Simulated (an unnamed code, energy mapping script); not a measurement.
**GdIn: J from the energies of magnetic orders**

Wanted: the magnetic order of GdIn, its couplings and an estimate of its ordering temperature, by PBE+U (6 eV).

Program: the unnamed code. Level of theory: PBE with U = 6 eV on Gd f, ortho-atomic projectors; plane waves, U on orthogonalised atomic orbitals unless named otherwise, collinear spin, no spin–orbit coupling. Results are calculated unless marked as measured.

**1. The structure**

It takes space group P4/mmm (No. 123, tetragonal). The conventional cell has a = 3.830 Å, b = 3.830 Å, c = 3.640 Å, α = 90.00°, β = 90.00°, γ = 90.00°. Gd has 8 In at 3.26 Å and 2 Gd at 3.64 Å nearest. Nearest to In lie 8 Gd at 3.26 Å and 2 In at 3.64 Å. Farther neighbours are not listed.

The U corrects the self-interaction that lets semilocal functionals spread d and f electrons too far. Its value here is typed, not computed.

**2. Which atoms carry moments**

One run in the crystal's own cell, under PBE with U = 5.4 eV on Gd f, ortho-atomic projectors, shows which elements keep a moment. Transition or f elements with 0.3 μB or more enter the spin model; moments induced on other atoms do not.

input.yaml reads:

```yaml
crystal:
  lattice:
    - [3.83, 0.0, 0.0]
    - [0.0, 3.83, 0.0]
    - [0.0, 0.0, 3.64]
  atoms:
    - { symbol: Gd, position: [0.0, 0.0, 0.0], spin: 7.0 }
    - { symbol: In, position: [0.5, 0.5, 0.5] }
magnetization:
  spin_polarized: true
kpoints:
  mp_grid: { grid: [10, 10, 11] }
hamiltonian:
  xc: pbe
  hubbard:
    sites: [{ species: Gd, l: f, u_eff: 5.4 }]
    projectors: ortho-atomic
scf:
  occupations: { method: fermi_dirac, width: 0.1 }
output:
  eigenvalues: true
```

Launch:

```sh
dft run input.yaml --threads 4 --pin off --max-ram 8192MiB --backend cpu --events-out ev --progress --plain --runs-dir out
```

Numbers of over 12 decimals in the logs are rounded to 6 here.

Log:

```text
Engine: dft, aarch64-unknown-linux-gnu
Pseudopotentials: kind: paw
Pseudopotential: Gd, paw, valence charge 18, recommended cutoff 420 eV (normal), Gd.paw
Pseudopotential: In, paw, valence charge 13, recommended cutoff 420 eV (normal), In.paw
Functional definition: PBE
  parameter kappa = 0.804
  parameter beta = 0.066725
  exchange = pbe_x(kappa = kappa, mu = beta*pi^2/3)
  correlation = pbe_c(beta = beta)
Crystal: 2 atoms, lattice volume = 53.395 Å³
Basis set: ecut = 420 eV, 1029 PW (Γ)
Bands: 23, of which v1, the nominal top of the filled ones, is band 16 counted from 1 (15 counted from 0)
Symmetry: 16 space group operations
Space group: P4/mmm (ITA 123), of the structure as read, at distance tolerance 3.8e-5 Å
Magnetic group: BNS 123.339 (UNI 999), of the structure as read, at distance tolerance 3.8e-5 Å
k-points: 126 of 1100
Non-local potential: Gd, projectors of the file, l = 0: 3, l = 1: 2, l = 2: 2, l = 3: 3
Non-local potential: In, projectors of the file, l = 0: 2, l = 1: 2, l = 2: 2, l = 3: 2
PAW form: soft (Blöchl's): semilocal exchange-correlation on the pseudo side does not see the compensation charge
PAW one-centre angular grid: Gd, 590 points (default); XC on 64 Gauss nodes
PAW one-centre angular grid: In, 590 points (default); XC on 64 Gauss nodes
Initial density: superposition of atomic densities (chi_scale 0.1, normalization cell)
Starting moments: Σ|m| = 7 μB on 1 of 2 sites
Initial wavefunctions: pseudopotential atomic-orbital guess
Functional: x = pbe(κ = 0.804, μ = 0.219515), c = pbe(β = 0.066725)
iter 1 solved again at ethr=2.55e-3 eV; its pass at ethr=3.10e-3 eV (dr2=7.91e-1 eV) is discarded
SCF iter   1: F=—  HF=-14930.021029 eV  |F-HF|=—  |Δ(HF+E_count)|=         —  Δρ=4.06e-2 (↑1.14e-2 ↓4.06e-2)  dr2=7.90e-1  dr2_m=2.54e-1  M=7.195 μB ∫|m|=7.254 μB  β_m=0.30  ethr=2.55e-3  ⟨swp⟩=1.0  Hψ=29806  notcnv=0
Mixer restart at iter 1: flushing history
preconditioner: auto → Kerker (q_TF=auto, 2.492 Å⁻¹)  [metal: Δε(μ)=0.005 eV  Ē_g=13.596 eV  σ=0.100 eV  W_gap=0.01  n_scr=18 (ndim 8)  ℏωp=27.4 eV  f_vac=0.000  D(μ)=1.60/eV (n_scr^D=10)]
spin=Collinear: Kerker preconditioning applied to the charge; magnetization (m = ρ↑ − ρ↓) channel mixes plain (no charge-response kernel on spin).
SCF iter   2: F=—  HF=-14930.309825 eV  |F-HF|=—  |Δ(HF+E_count)|=   2.89e-1  Δρ=3.32e-2 (↑1.02e-2 ↓3.32e-2)  dr2=4.82e-1  dr2_m=1.89e-1  M=7.239 μB ∫|m|=7.306 μB  β_m=0.47  ethr=2.55e-3  ⟨swp⟩=2.4  Hψ=8068  notcnv=0
SCF iter   3: F=—  HF=-14930.889821 eV  |F-HF|=—  |Δ(HF+E_count)|=   5.80e-1  Δρ=8.21e-3 (↑3.54e-3 ↓8.21e-3)  dr2=8.14e-2  dr2_m=3.86e-3  M=7.337 μB ∫|m|=7.420 μB  β_m=0.55  ethr=1.56e-3  ⟨swp⟩=3.1  Hψ=12476  notcnv=0
[...]
SCF iter   7: F=—  HF=-14930.883637 eV  |F-HF|=—  |Δ(HF+E_count)|=   3.15e-4  Δρ=1.64e-4 (↑7.43e-5 ↓1.64e-4)  dr2=1.75e-5  dr2_m=4.38e-6  M=7.392 μB ∫|m|=7.485 μB  β_m=0.94  ethr=5.04e-7  ⟨swp⟩=2.0  Hψ=10159  notcnv=0  defer=2
SCF iter   8: F=—  HF=-14930.883651 eV  |F-HF|=—  |Δ(HF+E_count)|=   1.45e-5  Δρ=3.78e-5 (↑3.20e-5 ↓3.78e-5)  dr2=1.88e-6  dr2_m=3.34e-7  M=7.393 μB ∫|m|=7.486 μB  β_m=0.97  ethr=5.65e-8  ⟨swp⟩=2.1  Hψ=9680  notcnv=0  defer=2
SCF iter   9: F=—  HF=-14930.883653 eV  |F-HF|=—  |Δ(HF+E_count)|=   1.26e-6  Δρ=5.80e-6 (↑5.40e-6 ↓5.80e-6)  dr2=5.02e-8  dr2_m=7.43e-9  M=7.394 μB ∫|m|=7.487 μB  β_m=0.99  ethr=6.05e-9  ⟨swp⟩=2.0  Hψ=9614  notcnv=0  defer=2
SCF iter  10: F=-14930.883653 eV  HF=-14930.883653 eV  |F-HF|=8.29e-10  |Δ(HF+E_count)|=   5.03e-8  Δρ=1.18e-6 (↑1.02e-6 ↓1.18e-6)  dr2=1.20e-9  dr2_m=3.21e-10  M=7.394 μB ∫|m|=7.487 μB  ethr=1.62e-10  ⟨swp⟩=1.8  Hψ=18793  notcnv=0
SCF 1 converged in 10 iterations: F = -14930.883653 eV  dr2 = 1.20e-9
[...]
the search or the solves at the SCF's close seem to have found levels that the self-consistency loop had missed (the run counts 1). By its estimate they hold under 1e-12 electrons; where the run keeps them, the occupations were computed again with them
SCF converged after 10 iterations
Magnetization: 7.3943 μB (19.1971 up, 11.8029 down)
Absolute magnetization: 7.4859 μB (∫|ρ↑−ρ↓|, with the PAW one-centre terms)
Spin contamination: 0.0258 ħ² per cell (⟨S²⟩ above its minimum at these occupations)
Per-site moments (μB) at R_I (Å): [(7.238544, 1.345967), (-0.034395, 1.345967)]
Free energy (F): -14930.883653 eV
Harris-Foulkes:  -14930.883653 eV  (|F-HF|=8.29e-10)
Internal energy: -14930.838068 eV  (E = F + TS)
E sigma→0 (E₀):  -14930.860860 eV
Entropy (-TS):   -0.045585 eV (-22.792 meV/atom)
Fermi energy:    12.979822 eV
--- Per-component energies (eV) ---
  E_band       = -36.197256
  E_kinetic    = 649.560174
  E_local      = -3014.452917  (includes V_loc(G=0)·N_el)
  E_nonlocal   = 649.528968
  E_hartree    = 1227.566135
  E_xc         = -451.248752
  E_vxc        = -355.661347  (∫ρ·V_xc dr)
  E_hubbard    = 0.070686  (on-site DFT+U / exact-exchange correction)
  E_vhub       = -18.791126  (the Hubbard potential's part of the band-sum identity)
  E_paw        = -10600.103833  (= ΣΔE_a)
  E_vpaw       = -401.512041  (= ΣTr[D̂ρ^β])
  E_aug_tail   = 0.000026  (compensation charges beyond the density's cutoff)
  E_ewald      = -3391.758555
  E_smearing   = -0.045585  (= −TS)
  E_closure    = -0.000000  (closes the sum)
  Σ components = -14930.883653   (vs F -14930.883653, Δ=0.00e0)
--- Band table (eV; the first three rows and the last of 252) ---
  k-point 0 ↑: bands = [... 12 lower, 4.7734, 4.7734, 4.7862, 4.7945, 4.8758, 12.0589, 12.1381, 15.8495, ... 3 higher]
  k-point 1 ↑: bands = [... 12 lower, 4.7754, 4.7755, 4.7755, 4.7945, 5.0004, 12.0784, 12.1753, 15.2137, ... 3 higher]
  k-point 2 ↑: bands = [... 12 lower, 4.7689, 4.7829, 4.7829, 4.7943, 5.3565, 11.9086, 12.2793, 14.4545, ... 3 higher]
  k-point 125 ↓: bands = [... 12 lower, 10.9946, 15.4451, 15.4462, 15.4462, 15.5074, 15.5257, 15.5257, 15.6367, ... 3 higher]
Occupation matrices written to <dir>
```

Run time: 7 s. Hardware: 4 threads of Arm Neoverse V2, shared host; peak memory 0.62 GiB.

Spin moment in the sphere by atom:

```
atom  spin moment in the sphere (μB)
 Gd1                            7.24
 In2                           -0.03
```

The run ends ferromagnetic; Gd carries the moments.

**3. One set of occupation matrices for all orders**

A corrected shell can settle in several orbital fillings. One parallel run, with an occupation width a fifth wider than the orders use, therefore is to supply the occupation matrices. All orders start from them.

input.yaml, the sections that differ from step 2:

```yaml
hamiltonian:
  xc: pbe
  hubbard:
    sites: [{ species: Gd, l: f, u_eff: 6.0 }]
    projectors: ortho-atomic
scf:
  occupations: { method: fermi_dirac, width: 0.12 }
# crystal, magnetization, kpoints, output: as in step 2
```

Log:

```text
[...]
Crystal: 2 atoms, lattice volume = 53.395 Å³
Basis set: ecut = 420 eV, 1029 PW (Γ)
Bands: 23, of which v1, the nominal top of the filled ones, is band 16 counted from 1 (15 counted from 0)
Symmetry: 16 space group operations
[...]
k-points: 126 of 1100
[...]
Starting moments: Σ|m| = 7 μB on 1 of 2 sites
[...]
SCF iter  10: F=-14930.886301 eV  HF=-14930.886301 eV  |F-HF|=7.26e-10  |Δ(HF+E_count)|=   3.53e-8  Δρ=1.39e-6 (↑1.31e-6 ↓1.39e-6)  dr2=1.49e-9  dr2_m=5.55e-10  M=7.408 μB ∫|m|=7.496 μB  ethr=1.15e-10  ⟨swp⟩=1.9  Hψ=18884  notcnv=0
SCF 1 converged in 10 iterations: F = -14930.886301 eV  dr2 = 1.49e-9
[...]
SCF converged after 10 iterations
Magnetization: 7.4081 μB (19.2041 up, 11.7959 down)
Absolute magnetization: 7.4945 μB (∫|ρ↑−ρ↓|, with the PAW one-centre terms)
[...]
Per-site moments (μB) at R_I (Å): [(7.244784, 1.345967), (-0.032117, 1.345967)]
Free energy (F): -14930.886301 eV
[...]
Internal energy: -14930.820270 eV  (E = F + TS)
E sigma→0 (E₀):  -14930.853286 eV
Entropy (-TS):   -0.066031 eV (-33.015 meV/atom)
Fermi energy:    12.973666 eV
[...]
--- Band table (eV; the first three rows and the last of 252) ---
  k-point 0 ↑: bands = [... 12 lower, 4.4620, 4.4620, 4.4749, 4.4828, 4.8731, 12.0581, 12.1349, 15.8463, ... 3 higher]
  k-point 1 ↑: bands = [... 12 lower, 4.4641, 4.4641, 4.4666, 4.4827, 4.9952, 12.0774, 12.1721, 15.2108, ... 3 higher]
  k-point 2 ↑: bands = [... 12 lower, 4.4573, 4.4716, 4.4716, 4.4827, 5.3512, 11.9068, 12.2761, 14.4518, ... 3 higher]
  k-point 125 ↓: bands = [... 12 lower, 11.0022, 15.7309, 15.7313, 15.7313, 15.7988, 15.8168, 15.8168, 15.9161, ... 3 higher]
Occupation matrices written to <dir>
```

Run time: 8 s. Hardware: 4 threads; peak memory 0.62 GiB.

This step gave:

| Item | Value |
| --- | --- |
| final state | ferromagnetic |
| electrons in the corrected shells | 7.009 e |
| largest moment | 7.245 μB |

**4. Run 1 (parallel; cell A, 4 atoms)**

The parallel order is the zero of energy for this cell and mesh.

input.yaml reads:

```yaml
crystal:
  lattice:
    - [3.83, 0.0, 0.0]
    - [0.0, 3.83, 3.64]
    - [0.0, -3.83, 3.64]
  atoms:
    - { symbol: Gd, position: [0.0, 0.0, 0.0], spin: 7.0 }
    - { symbol: Gd, position: [0.0, 0.5, 0.5], spin: 7.0 }
    - { symbol: In, position: [0.5, 0.5, 0.0] }
    - { symbol: In, position: [0.5, 0.0, 0.5] }
magnetization:
  spin_polarized: true
kpoints:
  mp_grid: { grid: [10, 8, 8] }
hamiltonian:
  xc: pbe
  hubbard:
    sites:
      - { species: Gd, l: f, u_eff: 6.0 }
      - { site: 0, l: f, u_eff: 6.0, starting_ns: [{ spin: up, occupation_matrix: gd1_major }, { spin: down, occupation_matrix: gd1_minor }] }
      - { site: 1, l: f, u_eff: 6.0, starting_ns: [{ spin: up, occupation_matrix: gd1_major }, { spin: down, occupation_matrix: gd1_minor }] }
    projectors: ortho-atomic
    occupation_matrices:
      gd1_major:
        matrix:
          - [0.999, 0.0, 0.0, 0.0, 0.0, 0.0, 0.0]
          - [0.0, 0.999, 0.0, 0.0, 0.0, 0.0, 0.0]
          - [0.0, 0.0, 0.999, 0.0, 0.0, 0.0, 0.0]
          - [0.0, 0.0, 0.0, 0.999, 0.0, 0.0, 0.0]
          - [0.0, 0.0, 0.0, 0.0, 0.999, 0.0, 0.0]
          - [0.0, 0.0, 0.0, 0.0, 0.0, 0.999, 0.0]
          - [0.0, 0.0, 0.0, 0.0, 0.0, 0.0, 0.999]
      gd1_minor:
        matrix:
          - [0.001, 0.0, 0.0, 0.0, 0.0, 0.0, 0.0]
          - [0.0, 0.003, 0.0, 0.0, 0.0, 0.001, 0.0]
          - [0.0, 0.0, 0.003, 0.0, 0.0, 0.0, -0.001]
          - [0.0, 0.0, 0.0, 0.004, 0.0, 0.0, 0.0]
          - [0.0, 0.0, 0.0, 0.0, 0.003, 0.0, 0.0]
          - [0.0, 0.001, 0.0, 0.0, 0.0, 0.002, 0.0]
          - [0.0, 0.0, -0.001, 0.0, 0.0, 0.0, 0.002]
scf:
  occupations: { method: fermi_dirac, width: 0.1 }
output:
  eigenvalues: true
  write_density: true
  write_potential: true
  elf: true
  volumetric_format: npy
```

Log:

```text
[...]
Crystal: 4 atoms, lattice volume = 106.790 Å³
Basis set: ecut = 420 eV, 2085 PW (Γ)
Bands: 46, of which v1, the nominal top of the filled ones, is band 31 counted from 1 (30 counted from 0)
Symmetry: 16 space group operations
[...]
k-points: 126 of 640
[...]
Starting moments: Σ|m| = 14 μB on 2 of 4 sites
[...]
SCF iter   1: F=—  HF=-29862.444285 eV  |F-HF|=—  |Δ(HF+E_count)|=         —  Δρ=5.21e-2 (↑1.25e-2 ↓5.21e-2)  dr2=2.49e0  dr2_m=8.15e-1  M=14.413 μB ∫|m|=14.514 μB  β_m=1.00  ethr=3.10e-3  ⟨swp⟩=6.6  Hψ=40932  notcnv=0  defer=1
[...]
SCF iter   7: F=—  HF=-29861.746326 eV  |F-HF|=—  |Δ(HF+E_count)|=   2.43e-3  Δρ=2.38e-4 (↑2.38e-4 ↓1.33e-4)  dr2=7.63e-5  dr2_m=6.55e-6  M=14.790 μB ∫|m|=14.976 μB  β_m=0.30  ethr=3.81e-6  ⟨swp⟩=2.0  Hψ=18949  notcnv=0  defer=310
[...]
spin-set hold released at iteration 7 (site moments contracting): the magnetisation degrees of freedom join the quasi-Newton model from the next iteration; the mixer history was flushed
SCF iter   8: F=—  HF=-29861.748762 eV  |F-HF|=—  |Δ(HF+E_count)|=   2.44e-3  Δρ=2.20e-4 (↑2.20e-4 ↓1.41e-4)  dr2=9.10e-5  dr2_m=4.73e-6  M=14.790 μB ∫|m|=14.975 μB  β_m=0.65  ethr=1.23e-7  ⟨swp⟩=2.0  Hψ=18890  notcnv=0  defer=308
[...]
SCF iter  13: F=-29861.751456 eV  HF=-29861.751456 eV  |F-HF|=1.24e-9  |Δ(HF+E_count)|=   1.98e-8  Δρ=1.30e-6 (↑1.30e-6 ↓1.30e-6)  dr2=5.10e-9  dr2_m=7.84e-10  M=14.790 μB ∫|m|=14.976 μB  ethr=7.10e-11  ⟨swp⟩=1.0  Hψ=32001  notcnv=0
SCF 1 converged in 13 iterations: F = -29861.751456 eV  dr2 = 5.10e-9
[...]
SCF converged after 13 iterations
an eigenvalue changed by more than its tolerance at an iteration that met the thresholds in force, so the SCF went on 1 time: the last check found none over its tolerance
Magnetization: 14.7897 μB (38.3948 up, 23.6052 down)
Absolute magnetization: 14.9738 μB (∫|ρ↑−ρ↓|, with the PAW one-centre terms)
[...]
Per-site moments (μB) at R_I (Å): [(7.240061, 1.345967), (7.240061, 1.345967), (-0.034696, 1.345967), (-0.034696, 1.345967)]
Free energy (F): -29861.751456 eV
[...]
Internal energy: -29861.659321 eV  (E = F + TS)
E sigma→0 (E₀):  -29861.705388 eV
Entropy (-TS):   -0.092135 eV (-23.034 meV/atom)
Fermi energy:    12.981743 eV
[...]
--- Specified on-site occupations, and those of the state reported ---
  electrons in the specified blocks: 14.0220 specified, 14.0189 found
  site 0 (l=f) ↓: largest change of an orbital's occupation 0.0005; electrons 0.0180 specified, 0.0164 found; spectral distance 0.0007
[...]
site 0 (l=f) ↑: largest change of an orbital's occupation 0.0001; electrons 6.9930 specified, 6.9930 found; spectral distance 0.0002
[...]
--- Band table (eV; the first three rows and the last of 252) ---
  k-point 0 ↑: bands = [... 27 lower, 4.4724, 4.4726, 4.4803, 4.4931, 4.5027, 4.8757, 7.7250, 11.6373, ... 11 higher]
  k-point 1 ↑: bands = [... 27 lower, 4.4697, 4.4714, 4.4805, 4.4918, 4.5015, 4.9856, 7.6913, 11.2079, ... 11 higher]
  k-point 2 ↑: bands = [... 27 lower, 4.4670, 4.4694, 4.4809, 4.4877, 4.4982, 5.3040, 7.5018, 10.7671, ... 11 higher]
  k-point 125 ↓: bands = [... 27 lower, 15.5121, 15.6011, 15.6682, 15.6878, 15.6880, 15.6999, 15.7058, 15.8021, ... 11 higher]
Occupation matrices written to <dir>
```

It took 34 s on 4 threads; peak memory 1.2 GiB; 2.2 min of CPU time.

Spin moment in the sphere by atom:

```
atom  spin moment in the sphere (μB)
 Gd1                            7.24
 Gd2                            7.24
 In3                           -0.03
 In4                           -0.03
```

The run ends ferromagnetic.

Spin density in the ac plane at fractional y = 0.000, with atoms of Gd and In within 0.2 Å of it.

Ten even steps from '0' (0 e/Å³) to '9' (14 e/Å³), each cell a mean:
```
74100000000025
21000000000002
00000000000000
00000000000000
00000000000000
00000000000000
00000000000000
00000000000000
00000000000000
00000000000000
00000000000000
00000000000000
00000000000000
00000000000000
00000000000000
00000000000000
11000000000001
64100000000014
96100000000037
```
Columns run along a (3.8 Å), rows up along c (5.3 Å). Atoms in or near the plane, at fractional coordinates: Gd at (0.00, 0.00), In at (0.50, 0.50).

ELF in the ac plane at fractional y = 0.000, with atoms of Gd and In within 0.2 Å of it. It is the smooth field of the valence electrons, not physical close to the nuclei.

Values, 19 rows by 14 columns, each cell a mean:
```
0.50 0.72 0.82 0.66 0.30 0.12 0.16 0.21 0.14 0.14 0.41 0.73 0.82 0.66
0.80 0.82 0.76 0.51 0.20 0.12 0.20 0.25 0.17 0.12 0.27 0.60 0.80 0.82
0.74 0.69 0.51 0.25 0.12 0.17 0.29 0.34 0.26 0.14 0.14 0.32 0.59 0.71
0.39 0.33 0.20 0.12 0.16 0.28 0.37 0.39 0.35 0.24 0.14 0.13 0.24 0.35
0.13 0.12 0.13 0.19 0.28 0.33 0.33 0.32 0.33 0.32 0.26 0.16 0.12 0.13
0.18 0.20 0.27 0.32 0.30 0.27 0.26 0.26 0.26 0.28 0.32 0.31 0.24 0.19
0.34 0.36 0.37 0.31 0.27 0.27 0.25 0.23 0.26 0.27 0.27 0.34 0.37 0.35
0.46 0.44 0.36 0.27 0.27 0.19 0.08 0.05 0.10 0.23 0.26 0.29 0.40 0.45
0.48 0.45 0.33 0.26 0.25 0.10 0.01 0.00 0.02 0.16 0.26 0.26 0.38 0.46
0.48 0.45 0.33 0.26 0.24 0.09 0.01 0.00 0.01 0.14 0.26 0.26 0.37 0.46
0.47 0.44 0.35 0.26 0.26 0.16 0.06 0.03 0.07 0.21 0.26 0.28 0.39 0.45
0.40 0.40 0.38 0.30 0.27 0.26 0.20 0.17 0.21 0.27 0.27 0.32 0.40 0.40
0.21 0.24 0.30 0.33 0.29 0.27 0.27 0.27 0.27 0.27 0.30 0.33 0.28 0.23
0.11 0.12 0.16 0.24 0.31 0.31 0.29 0.29 0.30 0.32 0.29 0.21 0.14 0.12
0.29 0.24 0.15 0.12 0.19 0.31 0.37 0.39 0.36 0.27 0.16 0.12 0.18 0.26
0.67 0.60 0.40 0.19 0.12 0.20 0.32 0.36 0.29 0.16 0.12 0.24 0.48 0.63
0.82 0.81 0.70 0.43 0.17 0.13 0.22 0.28 0.20 0.12 0.22 0.52 0.75 0.81
0.61 0.76 0.81 0.64 0.28 0.12 0.17 0.21 0.15 0.14 0.38 0.71 0.82 0.72
0.21 0.60 0.82 0.70 0.34 0.12 0.15 0.19 0.13 0.16 0.45 0.76 0.80 0.49
```
Columns run along a (3.8 Å), rows up along c (5.3 Å). Atoms in or near the plane, at fractional coordinates: Gd at (0.00, 0.00), In at (0.50, 0.50).

(Part 1 of 3 ends here.)

[Logs and program files are shortened in this print: banners, set-up blocks, solver, clock and traceback lines can be left out without a mark of their own.]

[Logs are printed without paths, hosts, clocks, repeated set-up lines and the standing remarks that a program may print on its own settings, such as how far it seeks lower states.]

[Hosts, paths, dates, database ids (printed as entryN), source tags and the programs' standing remarks are cut or masked in the printed files.]

[Where a cell is said to come from a database of computed structures, the database is the Materials Project.]
